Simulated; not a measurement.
# Phonon-limited resistivity of HfTe2 (P-3m1), part 3 of 6

Question: is the lattice of HfTe2 (P-3m1) stable, and if so, what are its coupling constant and resistivity?

DFT PBEsol, scalar-relativistic, plane waves, PAW; PAW set soft_1.

So far. Step 3 (Relaxing cell and atoms): The largest force is now 0.0021 eV/Å and the largest stress component 0.0055 GPa. Step 4 (Relaxing tightly for phonons): The largest force is now 3.0e-5 eV/Å and the largest stress component 0.0039 GPa, small enough for phonons. The relaxed cell has a = 3.880, c = 6.587 Å (conventional setting).

**5. Phonons: q 2×2×1, k 6×6×3**

Couplings are defined for a stable lattice alone, so phonons come first.

input.yaml

```yaml
crystal:
  lattice:
    - [3.8798795034, 0.0, 0.0]
    - [-1.9399397517, 3.3600742136, 0.0]
    - [0.0, 0.0, 6.5873189319]
  atoms:
    - { symbol: Hf, position: [0.0, 0.0, 0.0] }
    - { symbol: Te, position: [0.3333333333, 0.6666666667, 0.2700934752] }
    - { symbol: Te, position: [0.6666666667, 0.3333333333, 0.7299065248] }
kpoints:
  mp_grid: { grid: [6, 6, 3] }
hamiltonian:
  xc: pbesol
  pseudopotentials: { kind: paw, paw: { folder: soft_1 }, xc_functional: pbe }
scf:
  occupations: { method: methfessel_paxton, width: 0.2 }
output:
  eigenvalues: true
phonons:
  method: dfpt
  qmesh: [2, 2, 1]
  temperatures: { t_max: 1000, t_step: 50 }
  qpath:
    path:
      - [[0.0, 0.0, 0.0], [0.5, 0.0, 0.0], [0.33333333, 0.33333333, 0.0], [0.0, 0.0, 0.0], [0.0, 0.0, 0.5], [0.5, 0.0, 0.5], [0.33333333, 0.33333333, 0.5], [0.0, 0.0, 0.5]]
      - [[0.5, 0.0, 0.5], [0.5, 0.0, 0.0]]
      - [[0.33333333, 0.33333333, 0.5], [0.33333333, 0.33333333, 0.0]]
    npoints: 10
```

Run with:

```bash
dft run input.yaml --threads 4 --pin off --max-ram 12288MiB --backend cpu --events-out ev --progress --plain --runs-dir out
```

Numbers of over 12 decimals in the logs are rounded to 6 here.

The program printed:

```text
[...]
Crystal: 3 atoms, lattice volume = 85.877 Å³
Basis set: ecut = 420 eV, 1691 PW (Γ), exchange–correlation on 54×54×90 points (8 copies of the dense FFT grid, shifted against one another)
Bands: 35, of which v1, the nominal top of the filled ones, is band 29 counted from 1 (28 counted from 0)
Symmetry: 12 space group operations
k-points: 17 of 108
[...]
SCF iter   1: F=—  HF=-29409.501163 eV  |F-HF|=—  |Δ(HF+E_count)|=         —  Δρ=9.97e-2  dr2=3.91e1  ethr=3.10e-3  ⟨swp⟩=6.2  Hψ=2328  notcnv=0
[...]
SCF iter  12: F=-29404.415521 eV  HF=-29404.415521 eV  |F-HF|=1.82e-11  |Δ(HF+E_count)|=  7.28e-12  S|Δr|=    0.00e0  Δρ=1.34e-8  dr2=1.56e-13  ethr=1.00e-12  ⟨swp⟩=5.6  Hψ=2586  notcnv=0
SCF 1 converged in 12 iterations: F = -29404.415521 eV  dr2 = 1.56e-13
[...]
phonons: the bands overlap, so this run is a metal and interpolates without the dipole-dipole term. If the crystal is really an insulator or semiconductor, its LO-TO splitting is missing
NSCF: frozen V_eff on 17 k-points
WARN: eigensolver did not converge (k=2): 1 band(s) unlocked after 20 sweeps at ethr=1.20e-12 eV (storage-precision floor; scheduled 1.00e-12 eV) (lowest unlocked band 34, counted from 0; max residual 1.30e-5 eV among the unlocked bands, 1.30e-5 eV over every band; other slots of this pass that fall short are told together in one closing line; warning suppressed until the next SCF loop or pass starts)
[...]
DFPT response loops at q = (0, 0, 0) (fractional): preconditioner auto → Kerker (q_TF=auto, 2.556 Å⁻¹) (partly filled bands, converged f_vac=0.026); β = 1.00, the filter's whole step (`scf.mixing.beta` (0.50) is not read by the response loops under this deck's `scf.mixing.preconditioner`; to damp them name `kerker` or `kerker_dos`, under which they read `scf.mixing.beta`, and type it under 1.00, their step now; both keys bind the ground state too); Broyden in place of MSR1
[...]
SCF converged after 12 iterations
Stability not checked: this state was not tested for a lower state beside it, because cold or Methfessel-Paxton smearing, or corrected tetrahedra, fill the levels in a way that the test cannot read (fill_not_monotonic; see scf.lower_state_search)
Free energy (F): -29404.415521 eV
[...]
Internal energy: -29404.412376 eV  (E = F + TS)
E sigma→0 (E₀):  -29404.414735 eV
Entropy (-TS):   -0.003144 eV (-1.048 meV/atom)
Fermi energy:    11.450986 eV
[...]
--- Band table (eV; the first three rows and the last of 17) ---
  k-point 0: bands = [... 25 lower, 9.4650, 11.8063, 12.1207, 12.1207, 12.1943, 12.5143, 12.5143, 15.3772, ... 2 higher]
  k-point 1: bands = [... 25 lower, 9.5355, 9.6033, 11.8585, 11.8585, 12.4897, 12.4897, 12.9098, 15.8838, ... 2 higher]
  k-point 2: bands = [... 25 lower, 9.5381, 9.9071, 11.0953, 11.3604, 12.0828, 13.0660, 13.3393, 15.2999, ... 2 higher]
  k-point 16: bands = [... 25 lower, 7.4300, 8.5856, 9.3834, 9.3834, 13.2225, 13.3996, 13.3996, 15.9579, ... 2 higher]
--- Phonons (Γ-DFPT): 4 representative perturbations + reference (Σ response iterations 14) ---
  ASR residual: 3.904e-5 → 0.000e0 eV/Å²; symmetrization residual: 1.333e-5 eV/Å²
  ASR residual per site (eV/Å²): 3.90e-5 9.05e-6 9.05e-6
  Γ frequencies (cm⁻¹): 0.00 0.00 0.00 102.56 102.56 110.57 110.57 148.84 181.98
--- Phonons (arbitrary-q DFPT): 2 irreducible q on the 2×2×1 mesh ---
  q = [0.0000, 0.0000, 0.0000] (star 1, of the zone-centre solve; hermiticity 2.08e-6, symmetrization 1.27e-12): 0.00 0.00 0.00 102.56 102.56 110.57 110.57 148.84 181.98
  q = [0.0000, -0.5000, 0.0000] (star 3, 6 solved perturbations on 34 of 108 k-point pairs; hermiticity 2.42e-6, symmetrization 2.83e-13): 62.68 68.05 80.70 82.47 107.07 127.87 137.59 145.69 170.26
  sum rule: each row above includes the acoustic sum rule's correction from the zone centre's row sums; it moved no ω² by more than (0.24 cm⁻¹)²
  mesh force constants: q→R imaginary residual 2.36e-17; ASR residual 3.904e-5 → 0.000e0 eV/Å²; symmetrization residual 1.776e-15 eV/Å²
  interpolated dispersion: 93 rows × 9 modes
  density of states and harmonic sums: on the 18×18×10 q-mesh, interpolated from the force constants of a 2×2×1 supercell (no non-analytic term)
  largest difference from the sums on the solved wave vectors: F 1.71e-1 eV, S 2.36e-4 and C_V 6.46e-5 eV/K
  zero-point energy: 0.059492 eV/cell   skipped modes (ω ≤ 0): 3   left out of the sums: 1.03e-4 of the cell's modes: C_V's classical limit lies that fraction below 3 k_B per atom; for a crystal, a wire or a layer, F and S can be off by more, and a phonons.interpolated_qmesh denser along its periods is the remedy for the sampling
```

Elapsed: 26 s, on 4 threads of Arm Neoverse V2, shared host; peak memory 0.68 GiB.

Reading the cycles: dr2 is the Hartree energy of the density residual (eV), the measure of convergence; HF is the Harris–Foulkes estimate of the energy, which meets the free energy F at convergence.

This step gave:

```yaml
zero_point_energy: 0.05949 eV/cell
share_of_imaginary_modes_in_the_plain_interpolation_between_solved_wavevectors: 0
highest_frequency_solved_or_plainly_interpolated: 192.8 cm⁻¹
debye_temperature_second_moment: 209 K
```

Solved on the 2×2×1 mesh alone; all other wavevectors are interpolated, and an axis with one point has no dispersion of its own. The phonon branches at the labelled points (cm⁻¹):

```
    point  branch 1  branch 2  branch 3  branch 4  branch 5  branch 6  branch 7  branch 8  branch 9
        Γ         0         0         0       103       103       111       111       149       182
  halfway        46        54        80        95       102       111       120       155       167
        M        63        68        81        82       107       128       138       146       170
  halfway        67        68        81        94       111       129       136       145       164
        K        67        76        76       114       116       116       144       150       150
  halfway        49        64        82        97       101       116       122       157       163
        Γ         0         0         0       103       103       111       111       149       182
  halfway        30        30        42        88        88       119       119       134       188
        A        51        51        67        71        71       117       123       123       193
  halfway        59        64        75        86       107       111       117       146       175
        L        63        77        80        82       107       120       131       154       170
  halfway        66        68        78       103       111       122       136       148       164
        H        64        73        73       118       118       118       142       149       149
  halfway        59        67        76        95       105       115       119       149       170
        A        51        51        67        71        71       117       123       123       193
jump to L        63        77        80        82       107       120       131       154       170
  halfway        63        73        80        82       107       127       130       151       170
        M        63        68        81        82       107       128       138       146       170
jump to H        64        73        73       118       118       118       142       149       149
  halfway        65        74        74       116       117       117       143       149       149
        K        67        76        76       114       116       116       144       150       150
```

The phonon branches as a text plot (rows in cm⁻¹):

```
    189 |                       ******                 **
    181 |**                  ***      *               *
    173 |  **   **          *          *  **        **   ****
    165 |    ***  **      **            **  **     *
    157 |   **      * ******             ***  * ****     *
    149 |***  *****  ****   ****       **   ** ***  *     *******
    141 |        * ****         *     *       ***    **     *****
    133 |     *** **   **        *  **  ******   **      ***
    125 |    *****  * *****       **   *   ***   * *   ******
    116 |  ***      ***  ***   ******* ****   *** *** ***    ****
    108 |****  ****** ***  ****      **  *****   ** ***  ****
    100 |******        *********       **    *     *  *
     92 |    *     *            *    *      *       **
     84 |    *******   ****      *  * ******          *  ****
     76 |           ***    *       *** *************** * **  ****
     68 |   *  ***********        ** ****   *** ***** ***  ** ***
     60 |    *****      * * *      *********  ********** *****
     52 |  * *           ***     *****                ***
     44 |   *              **
     36 | ***                   **
     28 | **                *   *
     20 |**                  * *
     12 |*                   * *
      4 |                     *
         Γ       M   K        Γ   A       L    H       A|L M|H  K
```

Lowest modes at the softest wavevector of the mesh. Modes at q = (0.500, 0.500, 0.000), with each element's share of the kinetic energy:

```
mode  frequency (cm⁻¹)  Hf %  Te %
   1              62.7    95     5
   2              68.0    60    40
   3              80.7     5    95
   4              82.5    46    54
   5             107.1     0   100
   6             127.9     0   100
```

Displacements in mode 1 (62.7 cm⁻¹), the largest set to 1, in the home cell:
```
Hf1 0.58 1.00 0.00
Te2 0.11 0.19 0.00
Te3 0.11 0.19 0.00
```

Displacements in mode 5 (107.1 cm⁻¹), the largest set to 1, in the home cell:
```
Hf1  0.00  0.00  0.00
Te2 -0.58 -1.00  0.00
Te3  0.58  1.00  0.00
```

Among the solved wavevectors the lowest mode, translations apart, is 62.7 cm⁻¹, so these are real on this k mesh.

**6. Coupling and resistivity: q 2×2×1, k 6×6×3, scattering 8×8×8**

A first run on coarse meshes.

Changes to input.yaml since step 5:

```diff
@@ -28 +28,6 @@
     npoints: 10
+  electrical_resistivity:
+    mesh: [8, 8, 8]
+    temperatures: [20.0, 50.0, 77.0, 100.0, 150.0, 200.0, 300.0, 400.0, 600.0, 800.0]
+  superconductivity: { mesh: [8, 8, 8], eliashberg_equations: false }
+  electron_occupations: "off"
```

The program printed:

```text
[...]
Crystal: 3 atoms, lattice volume = 85.877 Å³
Basis set: ecut = 420 eV, 1691 PW (Γ), exchange–correlation on 54×54×90 points (8 copies of the dense FFT grid, shifted against one another)
Bands: 35, of which v1, the nominal top of the filled ones, is band 29 counted from 1 (28 counted from 0)
Symmetry: 12 space group operations
k-points: 17 of 108
[...]
SCF iter   1: F=—  HF=-29409.501163 eV  |F-HF|=—  |Δ(HF+E_count)|=         —  Δρ=9.97e-2  dr2=3.91e1  ethr=3.10e-3  ⟨swp⟩=6.2  Hψ=2328  notcnv=0
[...]
SCF iter  12: F=-29404.415521 eV  HF=-29404.415521 eV  |F-HF|=1.82e-11  |Δ(HF+E_count)|=  7.28e-12  S|Δr|=    0.00e0  Δρ=1.34e-8  dr2=1.56e-13  ethr=1.00e-12  ⟨swp⟩=5.6  Hψ=2586  notcnv=0
SCF 1 converged in 12 iterations: F = -29404.415521 eV  dr2 = 1.56e-13
[...]
SCF iter   1: F=—  HF=-29409.501163 eV  |F-HF|=—  |Δ(HF+E_count)|=         —  Δρ=9.97e-2  dr2=3.91e1  ethr=3.10e-3  ⟨swp⟩=6.2  Hψ=2328  notcnv=0
[...]
SCF iter  12: F=-29404.415521 eV  HF=-29404.415521 eV  |F-HF|=7.28e-12  |Δ(HF+E_count)|=  3.64e-12  S|Δr|=    0.00e0  Δρ=1.32e-8  dr2=1.46e-13  ethr=1.00e-12  ⟨swp⟩=3.0  Hψ=1270  notcnv=0
SCF 2 converged in 12 iterations: F = -29404.415521 eV  dr2 = 1.46e-13
[...]
SCF converged after 12 iterations
[...]
Free energy (F): -29404.415521 eV
[...]
Internal energy: -29404.412376 eV  (E = F + TS)
E sigma→0 (E₀):  -29404.414735 eV
Entropy (-TS):   -0.003144 eV (-1.048 meV/atom)
Fermi energy:    11.450986 eV
[...]
--- Band table (eV; the first three rows and the last of 17) ---
  k-point 0: bands = [... 25 lower, 9.4650, 11.8063, 12.1207, 12.1207, 12.1943, 12.5143, 12.5143, 15.3772, ... 2 higher]
  k-point 1: bands = [... 25 lower, 9.5355, 9.6033, 11.8585, 11.8585, 12.4897, 12.4897, 12.9098, 15.8838, ... 2 higher]
  k-point 2: bands = [... 25 lower, 9.5381, 9.9071, 11.0953, 11.3604, 12.0828, 13.0660, 13.3393, 15.2999, ... 2 higher]
  k-point 16: bands = [... 25 lower, 7.4300, 8.5856, 9.3834, 9.3834, 13.2225, 13.3996, 13.3996, 15.9579, ... 2 higher]
[...]
ASR residual: 1.476e-5 → 0.000e0 eV/Å²; symmetrization residual: 3.380e-7 eV/Å²
  ASR residual per site (eV/Å²): 1.03e-5 1.48e-5 1.48e-5
  Γ frequencies (cm⁻¹): 0.00 0.00 0.00 102.56 102.56 110.57 110.57 148.84 181.98
--- Phonons (arbitrary-q DFPT): 2 irreducible q on the 2×2×1 mesh ---
[...]
interpolated dispersion: 93 rows × 9 modes
[...]
--- Electrical resistivity: potentials and phonons of a 2×2×1 supercell ---
  scattering by harmonic phonons alone, with no dipole-dipole term; scattering by other electrons, impurities, surfaces and spin disorder is left out, and so is spin–orbit coupling
  the resistivity is that of a variational response, whose dependence on the energy is improved iteratively
  at the Fermi level of each mesh (of a tensor a third of its trace):
           mesh   spin    states/(eV spin)  plasma energy (eV)         λ      λ_tr    ħω_log (meV)
          8×8×8                     0.5890              2.1696    0.3756    0.4861          11.094
          4×4×4                    21.4097              1.7283    2.2268   11.8996          15.012
  resistivity on the deck's mesh, µΩ·cm:
     T (K)       trace/3  mesh converged            xx            yy            zz    lowest order   relaxation time
     20.00     4.7439e-1              no     5.0592e-1     5.0592e-1     4.1132e-1        1.0485e0         4.8199e-1
     50.00      1.0235e1              no      1.1268e1      1.1268e1      8.1691e0        1.4196e1          9.7718e0
     77.00      2.2636e1              no      2.4681e1      2.4681e1      1.8546e1        2.8090e1          2.1595e1
    100.00      3.2477e1              no      3.5204e1      3.5204e1      2.7024e1        3.8848e1          3.0963e1
    150.00      5.1190e1              no      5.5166e1      5.5166e1      4.3238e1        5.9255e1          4.8716e1
    200.00      6.6997e1              no      7.1930e1      7.1930e1      5.7129e1        7.7128e1          6.3637e1
    300.00      9.5313e1              no      1.0148e2      1.0148e2      8.2987e1        1.0898e2          9.0285e1
    400.00      1.2058e2              no      1.2729e2      1.2729e2      1.0718e2        1.3776e2          1.1398e2
    600.00      1.6375e2              no      1.6985e2      1.6985e2      1.5156e2        1.8851e2          1.5435e2
    800.00      1.9890e2              no      2.0348e2      2.0348e2      1.8974e2        2.3195e2          1.8701e2
  mean free path at 20 K (of a tensor a third of its trace): 2109 nm by what each carries, 1078 by the Fermi surface alone
  Hall coefficient in a weak field at 20 K (a third of the trace): 3.140e-10 m³/C (how far it moves between the two finest meshes is not known); by each state's relaxation time: 2.497e-10 m³/C; by a constant relaxation time: 5.391e-10 m³/C
[...]
the resistivity times a path that all electrons share, by the Fermi surface of the deck's mesh alone (a third of the trace): 5.030e-15 Ω·m²
  not converged in the mesh (λ; λ_tr; the resistivity at 20 K by 56.03 %; the resistivity at 50 K by 66.84 %; the resistivity at 77 K by 96.37 %; the resistivity at 100 K by 97.49 %; the resistivity at 150 K by 94.35 %; the resistivity at 200 K by 87.54 %; the resistivity at 300 K by 84.05 %; the resistivity at 400 K by 79.13 %; the resistivity at 600 K by 72.16 %; the resistivity at 800 K by 66.49 %): between neighb [...]
  vibrations of 4 cells: unjudged by the run; compare a larger repeat
  the changes of the potential over all sites missed a rigid shift's by 0.00 % (the site terms' by 0.02 %)
  between the force constants' wavevectors the phonons are obtained by Fourier interpolation alone: phonons.electron_occupations is off
--- Superconductivity: potentials and phonons of a 2×2×1 supercell ---
  pairing by harmonic phonons, in the closed forms alone; spin fluctuations are left out, and so is spin–orbit coupling
           mesh         λ    ħω_log (meV)  μ* declared at (meV)
          8×8×8    0.3756          11.094               12.211
          4×4×4    2.2268          15.012               15.616
  λ by the species' shares of the modes' patterns: Hf 0.1242, Te 0.2514
  transition temperature on the deck's mesh (K), isotropic and anisotropic, restricted to the Fermi surface (FSR) and over the full bandwidth (FBW), and the last with the density of states resolved in a narrower window:
        μ*   McMillan   Allen–Dynes      iso. FSR      iso. FBW    aniso. FSR    aniso. FBW  narrow window
      0.08      0.612         0.621             -             -             -             -              -
      0.10      0.370         0.375             -             -             -             -              -
      0.12      0.200         0.202             -             -             -             -              -
      0.13      0.140         0.141             -             -             -             -              -
      0.14      0.093         0.094             -             -             -             -              -
      0.16      0.035         0.036             -             -             -             -              -
      0.20      0.002         0.002             -             -             -             -              -
  not judged without the Eliashberg equations: between neighbouring meshes, the two finest first, λ moves by 492.93 %
  vibrations of 4 cells: unjudged by the run; compare a larger repeat
[...]
```

The job ended after 47 s (4 threads; peak memory 0.92 GiB).

Numbers from this step:

```
resistivity at 300 K                 : 95.31 μΩ cm, mean of the axes
coupling constant λ                  : 0.3756
density of states at the Fermi level : 0.589 states/eV a spin and cell
log mean phonon energy ħω_log        : 11.09 meV
transport coupling constant λ_tr     : 0.5555, 0.5555, 0.3473 (xx, yy, zz)
Drude plasma energy                  : 2.236, 2.236, 2.031 eV (xx, yy, zz)
resistivity times mean free path     : 47.69, 47.69, 55.52 × 10⁻¹⁶ Ω m² (xx, yy, zz)
second-moment phonon energy ħω₂      : 12.21 meV
```

The Eliashberg function α²F has structure finer than the step of the table below, so its rows give means over 1 meV, whole bins alone (the curve runs from 0.093 to 23.8 meV). Peaks (meV: height): α²F 7.9: 0.561, 8.7: 0.201, 10.0: 0.408, 11.1: 0.378, 13.2: 0.515, 18.8: 0.187, 20.6: 0.216; α²F tr 7.9: 0.757, 8.7: 0.286, 10.0: 0.431, 11.1: 0.461, 13.4: 0.608, 18.8: 0.275, 20.6: 0.344.

The Eliashberg function α²F by phonon energy; means over each step:

```
phonon energy (meV)      α²F   α²F tr
                  1   1.9e-5   4.9e-6
                  2   2.8e-4   1.8e-4
                  3  0.00149  0.00110
                  4  0.00350  0.00292
                  5  0.00626  0.00567
                  6   0.0117   0.0121
                  7   0.0410   0.0494
                  8    0.262    0.350
                  9   0.0839    0.116
                 10    0.213    0.256
                 11    0.319    0.391
                 12    0.171    0.233
                 13    0.359    0.428
                 14    0.146    0.244
                 15   0.0859    0.110
                 16   0.0948   0.0818
                 17   0.0501   0.0401
                 18   0.0632   0.0979
                 19   0.0950    0.149
                 20   0.0659   0.0985
                 21    0.103    0.176
                 22   0.0134   0.0343
                 23  0.00891   0.0210
```

Some states were left unconverged by the eigensolver. By its own test the run is not converged in the mesh. λ = 0.376 and 95.3 μΩ cm at 300 K. The run's own test puts 84 % between its two finest meshes on the component of the resistivity at 300 K that moves most, so it is not converged. By the run's own test λ moves by 493 % between its two finest scattering meshes.

[end of part 3 of 6]

[Logs are printed without paths, hosts, clocks, repeated set-up lines and the standing remarks that a program may print on its own settings, such as how far it seeks lower states.]

[Hosts, paths, dates, database ids (printed as entryN), source tags and the programs' standing remarks are cut or masked in the printed files.]
